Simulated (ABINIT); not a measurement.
# LiTaO3 (R3c): G0W0 with and without spin-orbit coupling

Is the spin-orbit change of the gap of LiTaO3 (R3c) the same in DFT and in GW?

Program: ABINIT 10.8.3. Level of theory: PBE and many-body steps on it, plane waves. Results are calculated unless marked as measured.

### Step 1. Starting point

The structure is trigonal, space group R3c (No. 161). Conventional cell: a = 5.154 Å, b = 5.154 Å, c = 13.783 Å, α = 90.00°, β = 90.00°, γ = 120.00°. Li has 6 O at 2.04 to 2.31 Å nearest. Nearest to Ta lie 6 O at 1.91 to 2.07 Å. Nearest to O lie 2 Ta at 1.91 to 2.07 Å and 2 Li at 2.04 to 2.31 Å. Farther neighbours and most contacts between anions are not listed.

The cell and positions come from the Crystallography Open Database and are kept as given unless a step says otherwise. Spin-orbit coupling is left out unless a step names it.

### Step 2. Empty states on the mesh, 2×2×2 mesh, 93 bands

This step: ABINIT 10.8.3; DFT, PBE, plane waves, norm-conserving pseudopotentials.

The sums over transitions need many empty states on a uniform mesh; this step solves for them.

Input file run.abi:

```
acell 3*1.0 Angstrom
rprim 
  2.576999999999 1.487831643701 4.594333333300
  -2.576999999999 1.487831643701 4.594333333300
  0.000000000000 -2.975663287402 4.594333333300
ntypat 3
znucl 3 73 8
natom 10
typat 1 1 2 2 3 3 3 3 3 3
xred 
  0.280800000000 0.280800000000 0.280800000000
  0.780800000000 0.780800000000 0.780800000000
  0.000900000000 0.000900000000 0.000900000000
  0.500900000000 0.500900000000 0.500900000000
  0.119270000000 0.363700000000 0.726430000000
  0.726430000000 0.119270000000 0.363700000000
  0.363700000000 0.726430000000 0.119270000000
  0.226430000000 0.863700000000 0.619270000000
  0.863700000000 0.619270000000 0.226430000000
  0.619270000000 0.226430000000 0.863700000000
pp_dirpath "pseudos"
pseudos "Li.upf, Ta.upf, O.upf"
ecut 36
ngkpt 2 2 2
nshiftk 1
shiftk 0 0 0
kptopt 1
chksymbreak 0
iscf -2
irdden 1
istwfk *1
nband 93
nbdbuf 8
tolwfr 1e-09
nstep 60
prtvol 0
indata_prefix "in"
outdata_prefix "out"
tmpdata_prefix "tmp"
```

Run with:

```
OMP_NUM_THREADS=2 mpirun -n 4 abinit run.abi > log
```

Numbers of over 12 decimals in the logs are rounded to 6 here.

The log of the run:

```text
.Version 10.8.3 of ABINIT. v10.8.2 released Aug 2026.

 Symmetries : space group R3 c (#161); Bravais hR (rhombohedral)
[... echo of the input left out ...]
== DATASET  1 ==================================================================
-   mpi_nproc: 4, omp_nthreads: 2 (-1 if OMP is not activated)

--- !DatasetInfo
iteration_state: {dtset: 1, }
dimensions: {natom: 10, nkpt: 4, mband: 93, nsppol: 1, nspinor: 1, nspden: 1, mpw: 7372, }
cutoff_energies: {ecut:  36.0, pawecutdg:  -1.0, }
[...]
1.10450    1.11165    1.11165    1.20525    1.21461    1.21581    1.21581    1.23257
   1.23257    1.27684    1.30850    1.30850    1.33472    1.35800    1.36801    1.36801
   1.42052    1.42059    1.45066    1.45104    1.46206
 prteigrs : prtvol=0 or 1, do not print more k-points.

== END DATASET(S) ==============================================================
================================================================================

 -outvars: echo values of variables after computation  --------
            nband          93
             nkpt           4
          spgroup         161
 [... the other variables as echoed above ...]

 Calculation completed.
```

Wall time 20 s (4 MPI ranks of AMD EPYC 7R43, shared host); peak memory 0.44 GiB; 1.8 min of CPU time.

Numbers from this step:

* gap: 3.950 eV
* k of the valence top: 0, 0, 0
* k of the conduction bottom: 0, 0, 0
* least direct gap: 3.950 eV
* k points computed: 4
* lowest point of the top converged band, above the valence top: 32.02 eV

On this mesh the gap is 3.950 eV.

The density comes from a self-consistent run that is not shown.

### Step 3. Screening, 2×2×2 mesh, 85 bands, screening to 98 eV

The RPA dielectric matrix is built and inverted for each q.

This step: RPA screening on PBE, plane waves, norm-conserving pseudopotentials.

run.abi, as its differences from that of step 2:

```diff
@@ -28,10 +28,11 @@
 chksymbreak 0
-iscf -2
-irdden 1
 istwfk *1
-nband 93
-nbdbuf 8
-tolwfr 1e-09
-nstep 60
-prtvol 0
+occopt 1
+irdwfk 1
+optdriver 3
+nband 85
+ecuteps 3.6
+inclvkb 0
+awtr 1
+symchi 1
 indata_prefix "in"
```

Run with:

```
OMP_NUM_THREADS=1 mpirun -n 8 abinit run.abi > log
```

The log of the run:

```text
.Version 10.8.3 of ABINIT. v10.8.2 released Aug 2026.

 Symmetries : space group R3 c (#161); Bravais hR (rhombohedral)
[... echo of the input left out ...]
== DATASET  1 ==================================================================
-   mpi_nproc: 8, omp_nthreads: 1 (-1 if OMP is not activated)

--- !DatasetInfo
iteration_state: {dtset: 1, }
dimensions: {natom: 10, nkpt: 4, mband: 85, nsppol: 1, nspinor: 1, nspden: 1, mpw: 7372, }
cutoff_energies: {ecut:  36.0, pawecutdg:  -1.0, }
electrons: {nelect:   6.80000000E+01, charge:   0.00000000E+00, occopt:   1.00000000E+00, tsmear:   1.00000000E-02, }

 SCREENING: Calculation of the susceptibility and dielectric matrices

 Based on a program developped by R.W. Godby, V. Olevano, G. Onida, and L. Reining.
 Incorporated in ABINIT by V. Olevano, G.-M. Rignanese, and M. Torrent.
.Using double precision arithmetic ; gwpc =  8

[... cell and pseudopotentials left out ...]
--------------------------------------------------------------------------------

 ==== K-mesh for the wavefunctions ====
 Number of points in the irreducible wedge :     4
[... list of points left out ...]
 Together with  6 symmetry operations and time-reversal symmetry
 yields     8 points in the full Brillouin Zone.

 ==== Q-mesh for the screening function ====
 Number of points in the irreducible wedge :     4
[... list of points left out ...]
 Together with  6 symmetry operations and time-reversal symmetry
 yields     8 points in the full Brillouin Zone.

 setmesh: FFT mesh size selected  =    40x   40x   40
          total number of points  =        64000

 vcoul_init : cutoff-mode = AUXILIARY_FUNCTION
 q-points for optical limit:   1
     1)      0.000010    0.000020    0.000030

- screening: taking advantage of time-reversal symmetry
- Maximum band index for partially occupied states nbvw = 34
- Remaining bands to be divided among processors   nbcw = 51
- Number of bands treated by each node ~6

 Number of electrons calculated from density =   68.0000; Expected =   68.0000
 average of density, n =  0.095339
 r_s =    1.3579
 omega_plasma =   29.7845 [eV]

 calculating chi0 at frequencies [eV] :
  1    0.000000E+00    0.000000E+00
  2    0.000000E+00    2.978453E+01

--------------------------------------------------------------------------------
  q-point number  1        q = ( 0.000000, 0.000000, 0.000000) [r.l.u.]
--------------------------------------------------------------------------------
[... chi0 elements left out ...]
 For q-point:  0.000010 0.000020 0.000030
  dielectric constant =   5.4943
  dielectric constant without local fields =   5.8879

  Average fulfillment of the sum rule on Im[epsilon] for q-point    1 :     37.30  [%]
[... wings left out ...]
  q-point number  2        q = ( 0.500000, 0.000000, 0.000000) [r.l.u.]
--------------------------------------------------------------------------------
[... chi0 elements left out ...]
  Average fulfillment of the sum rule on Im[epsilon] for q-point    2 :     46.74  [%]

 [... 2 further q-points ...]
```

Run time: 7.4 s. Hardware: 8 MPI ranks; peak memory 2.1 GiB; 56 s of CPU time.

This step gave:

| Item | Value |
| --- | --- |
| ε∞ with local fields, on this mesh, along the program's q direction | 5.494 |
| the same without local fields | 5.888 |
| plasma frequency | 29.78 eV |
| plane waves in the screening matrix | 235 |

Local fields lower ε∞ by 7 %. On a Γ-centred mesh this coarse the value itself is usually too large, while a short band sum pulls it down.

### Step 4. Scalar-relativistic

The self-energy is evaluated for the states that the input lists, and the levels follow from it, in one-shot runs by the linearised quasiparticle equation.

This step: G0W0 on PBE, plane waves, norm-conserving pseudopotentials.

run.abi, as its differences from that of step 3:

```diff
@@ -31,8 +31,15 @@
 irdwfk 1
-optdriver 3
+optdriver 4
 nband 85
+gwcalctyp 0
+ecutsigx 36
+symsigma 1
+nkptgw 1
+kptgw 
+  0.0000000000 0.0000000000 0.0000000000
+bdgw 
+  33 36
 ecuteps 3.6
-inclvkb 0
-awtr 1
-symchi 1
+irdscr 1
+ppmodel 1
 indata_prefix "in"
```

The log of the run:

```text
.Version 10.8.3 of ABINIT. v10.8.2 released Aug 2026.

 Symmetries : space group R3 c (#161); Bravais hR (rhombohedral)
[... echo of the input left out ...]
== DATASET  1 ==================================================================
-   mpi_nproc: 8, omp_nthreads: 1 (-1 if OMP is not activated)

--- !DatasetInfo
iteration_state: {dtset: 1, }
dimensions: {natom: 10, nkpt: 4, mband: 85, nsppol: 1, nspinor: 1, nspden: 1, mpw: 7372, }
cutoff_energies: {ecut:  36.0, pawecutdg:  -1.0, }
electrons: {nelect:   6.80000000E+01, charge:   0.00000000E+00, occopt:   1.00000000E+00, tsmear:   1.00000000E-02, }

 SIGMA: Calculation of the GW corrections

 Based on a program developped by R.W. Godby, V. Olevano, G. Onida, and L. Reining.
 Incorporated in ABINIT by V. Olevano, G.-M. Rignanese, and M. Torrent.
.Using double precision arithmetic ; gwpc =  8

[... cell and pseudopotentials left out ...]
--------------------------------------------------------------------------------

 ==== K-mesh for the wavefunctions ====
 Number of points in the irreducible wedge :     4
[... list of points left out ...]
 Together with  6 symmetry operations and time-reversal symmetry
 yields     8 points in the full Brillouin Zone.

 ==== Q-mesh for screening function ====
 Number of points in the irreducible wedge :     4
[... list of points left out ...]
 Together with  6 symmetry operations and time-reversal symmetry
 yields     8 points in the full Brillouin Zone.

 vcoul_init : cutoff-mode = AUXILIARY_FUNCTION
 q-points for optical limit:   1
     1)      0.000010    0.000020    0.000030
 setmesh: FFT mesh size selected  =    60x   60x   60
          total number of points  =       216000

 Number of electrons calculated from density =   68.0000; Expected =   68.0000
 average of density, n =  0.095339
 r_s =    1.3579
 omega_plasma =   29.7845 [eV]

 === KS Band Gaps ===
  >>>> For spin  1
   Minimum direct gap =   3.9498 [eV], located at k-point      :   0.0000  0.0000  0.0000
   Fundamental gap    =   3.9498 [eV], Top of valence bands at :   0.0000  0.0000  0.0000
                                       Bottom of conduction at :   0.0000  0.0000  0.0000
 SIGMA fundamental parameters:
 PLASMON POLE MODEL  1
 number of plane-waves for SigmaX                 7325
 number of plane-waves for SigmaC and W            235
 number of plane-waves for wavefunctions          7325
 number of bands                                    85
 number of independent spin polarizations            1
 number of spinorial components                      1
 number of k-points in IBZ                           4
 number of q-points in IBZ                           4
 number of symmetry operations                       6
 number of k-points in BZ                            8
 number of q-points in BZ                            8
 number of frequencies for dSigma/dE                 9
 frequency step for dSigma/dE [eV]                0.25
 number of omega for Sigma on real axis              0
 max omega for Sigma on real axis  [eV]           0.00
 zcut for avoiding poles [eV]                     0.10

 EPSILON^-1 parameters (SCR file):
 dimension of the eps^-1 matrix on file            235
 dimension of the eps^-1 matrix used               235
 number of plane-waves for wavefunctions          7325
 number of bands                                    85
 number of q-points in IBZ                           4
 number of frequencies                               2
 number of real frequencies                          1
 number of imag frequencies                          1

 matrix elements of self-energy operator (all in [eV])

 Perturbative Calculation

--- !SelfEnergy_ee
iteration_state: {dtset: 1, }
kpoint     : [   0.000,    0.000,    0.000, ]
spin       : 1
KS_gap     :    3.950
QP_gap     :    5.792
Delta_QP_KS:    1.842
data: !SigmaeeData |
     Band     E0 <VxcDFT>   SigX SigC(E0)      Z dSigC/dE  Sig(E)    E-E0       E
       33   4.290 -19.940 -24.508   5.054   0.786  -0.273 -19.559   0.381   4.671
       34   4.290 -19.940 -24.508   5.054   0.786  -0.273 -19.559   0.381   4.671
       35   8.239 -15.743  -9.741  -3.344   0.837  -0.195 -13.520   2.224  10.463
       36   8.239 -15.743  -9.741  -3.344   0.837  -0.195 -13.520   2.224  10.463

== END DATASET(S) ==============================================================
================================================================================

 -outvars: echo values of variables after computation  --------
           etotal      0.0000000000E+00
            nband          85
             nkpt           4
          spgroup         161
 [... the other variables as echoed above ...]

 Calculation completed.
```

Elapsed: 4.4 s, on 8 MPI ranks; peak memory 0.68 GiB.

Numbers from this step:

- G0W0 gap on the points computed: 5.792 eV
- starting gap on the mesh: 3.950 eV
- k of the valence top: 0, 0, 0
- k of the conduction bottom: 0, 0, 0
- Z at the valence top: 0.786
- Z at the conduction bottom: 0.837
- least direct G0W0 gap on the computed points: 5.792 eV

The gap on the mesh goes from 3.95 eV to 5.79 eV, a correction of +1.84 eV.

### Step 5. Empty states on the mesh, 2×2×2 mesh, 186 bands

This step: DFT, PBE with spin-orbit coupling, plane waves, norm-conserving pseudopotentials.

run.abi, as its differences from that of step 4:

```diff
@@ -23,2 +23,3 @@
 ecut 36
+nspinor 2
 ngkpt 2 2 2
@@ -28,18 +29,10 @@
 chksymbreak 0
+iscf -2
+irdden 1
 istwfk *1
-occopt 1
-irdwfk 1
-optdriver 4
-nband 85
-gwcalctyp 0
-ecutsigx 36
-symsigma 1
-nkptgw 1
-kptgw 
-  0.0000000000 0.0000000000 0.0000000000
-bdgw 
-  33 36
-ecuteps 3.6
-irdscr 1
-ppmodel 1
+nband 186
+nbdbuf 16
+tolwfr 1e-09
+nstep 60
+prtvol 0
 indata_prefix "in"
```

Run with:

```
OMP_NUM_THREADS=2 mpirun -n 4 abinit run.abi > log
```

The log of the run:

```text
.Version 10.8.3 of ABINIT. v10.8.2 released Aug 2026.

 Symmetries : space group R3 c (#161); Bravais hR (rhombohedral)
[... echo of the input left out ...]
== DATASET  1 ==================================================================
-   mpi_nproc: 4, omp_nthreads: 2 (-1 if OMP is not activated)

--- !DatasetInfo
iteration_state: {dtset: 1, }
dimensions: {natom: 10, nkpt: 4, mband: 186, nsppol: 1, nspinor: 2, nspden: 1, mpw: 7372, }
cutoff_energies: {ecut:  36.0, pawecutdg:  -1.0, }
[...]
1.33361    1.33361    1.35812    1.35812    1.36505    1.36505    1.36999    1.36999
   1.40067    1.40067    1.43588    1.43622    1.45011    1.45035    1.45171    1.45327
   1.46678    1.46942
 prteigrs : prtvol=0 or 1, do not print more k-points.

== END DATASET(S) ==============================================================
================================================================================

 -outvars: echo values of variables after computation  --------
            nband         186
             nkpt           4
          spgroup         161
 [... the other variables as echoed above ...]

 Calculation completed.
```

The job ended after 2.4 min (4 MPI ranks; peak memory 0.56 GiB).

Numbers from this step:

```
gap                                                           : 3.837 eV
k of the valence top                                          : 0, 0, 0
k of the conduction bottom                                    : 0, 0, 0
least direct gap                                              : 3.837 eV
k points computed                                             : 4
lowest point of the top converged band, above the valence top : 31.97 eV
```

On this mesh the gap is 3.837 eV.

The density comes from a self-consistent run that is not shown, made with spin-orbit coupling and fully relativistic files.

### Step 6. Screening, 2×2×2 mesh, 170 bands, screening to 98 eV

This step: RPA screening on PBE with spin-orbit coupling, plane waves, norm-conserving pseudopotentials.

run.abi, as its differences from that of step 5:

```diff
@@ -29,10 +29,11 @@
 chksymbreak 0
-iscf -2
-irdden 1
 istwfk *1
-nband 186
-nbdbuf 16
-tolwfr 1e-09
-nstep 60
-prtvol 0
+occopt 1
+irdwfk 1
+optdriver 3
+nband 170
+ecuteps 3.6
+inclvkb 0
+awtr 1
+symchi 1
 indata_prefix "in"
```

Run with:

```
OMP_NUM_THREADS=1 mpirun -n 8 abinit run.abi > log
```

The log of the run:

```text
.Version 10.8.3 of ABINIT. v10.8.2 released Aug 2026.

 Symmetries : space group R3 c (#161); Bravais hR (rhombohedral)
[... echo of the input left out ...]
== DATASET  1 ==================================================================
-   mpi_nproc: 8, omp_nthreads: 1 (-1 if OMP is not activated)

--- !DatasetInfo
iteration_state: {dtset: 1, }
dimensions: {natom: 10, nkpt: 4, mband: 170, nsppol: 1, nspinor: 2, nspden: 1, mpw: 7372, }
cutoff_energies: {ecut:  36.0, pawecutdg:  -1.0, }
electrons: {nelect:   6.80000000E+01, charge:   0.00000000E+00, occopt:   1.00000000E+00, tsmear:   1.00000000E-02, }

 SCREENING: Calculation of the susceptibility and dielectric matrices

 Based on a program developped by R.W. Godby, V. Olevano, G. Onida, and L. Reining.
 Incorporated in ABINIT by V. Olevano, G.-M. Rignanese, and M. Torrent.
.Using double precision arithmetic ; gwpc =  8

[... cell and pseudopotentials left out ...]
--------------------------------------------------------------------------------

 ==== K-mesh for the wavefunctions ====
 Number of points in the irreducible wedge :     4
[... list of points left out ...]
 Together with  6 symmetry operations and time-reversal symmetry
 yields     8 points in the full Brillouin Zone.

 ==== Q-mesh for the screening function ====
 Number of points in the irreducible wedge :     4
[... list of points left out ...]
 Together with  6 symmetry operations and time-reversal symmetry
 yields     8 points in the full Brillouin Zone.

 setmesh: FFT mesh size selected  =    40x   40x   40
          total number of points  =        64000

 vcoul_init : cutoff-mode = AUXILIARY_FUNCTION
 q-points for optical limit:   1
     1)      0.000010    0.000020    0.000030

- screening: taking advantage of time-reversal symmetry
- Maximum band index for partially occupied states nbvw = 68
- Remaining bands to be divided among processors   nbcw = 102
- Number of bands treated by each node ~12

 Number of electrons calculated from density =   68.0000; Expected =   68.0000
 average of density, n =  0.095339
 r_s =    1.3579
 omega_plasma =   29.7845 [eV]

 calculating chi0 at frequencies [eV] :
  1    0.000000E+00    0.000000E+00
  2    0.000000E+00    2.978453E+01

--------------------------------------------------------------------------------
  q-point number  1        q = ( 0.000000, 0.000000, 0.000000) [r.l.u.]
--------------------------------------------------------------------------------
[... chi0 elements left out ...]
 For q-point:  0.000010 0.000020 0.000030
  dielectric constant =   5.4941
  dielectric constant without local fields =   5.8860

  Average fulfillment of the sum rule on Im[epsilon] for q-point    1 :     37.32  [%]
[... wings left out ...]
  q-point number  2        q = ( 0.500000, 0.000000, 0.000000) [r.l.u.]
--------------------------------------------------------------------------------
[... chi0 elements left out ...]
  Average fulfillment of the sum rule on Im[epsilon] for q-point    2 :     46.85  [%]

 [... 2 further q-points ...]
```

Elapsed: 44 s, on 8 MPI ranks; peak memory 6.2 GiB.

Numbers from this step:

```yaml
eps_infinity_with_local_fields_on_this_mesh_along_the_program_s_q_direction: 5.494
the_same_without_local_fields: 5.886
plasma_frequency: 29.78 eV
plane_waves_in_the_screening_matrix: 235
```

(Continued in part 2 of 2.)

[Paths, hosts, dates, memory and timing lines, banners, echoed tables and standing remarks are left out of the program output.]

[Logs are printed without paths, hosts, clocks, repeated set-up lines and the standing remarks that a program may print on its own settings, such as how far it seeks lower states.]

[Runs of the session that timed out or met a known fault of the program may be left out.]

[Hosts, paths, dates, database ids (printed as entryN), source tags and the programs' standing remarks are cut or masked in the printed files.]

[G0W0 gaps are taken among the corrected bands and points alone; a level outside them can change the order at an edge.]

[Where the unnamed code stands beside ABINIT at settings called matched, ABINIT's density can come from a denser mesh and the files from another edition; pairs whose starting gaps differed by over 0.03 eV were left out, so agreement reads better than it is.]
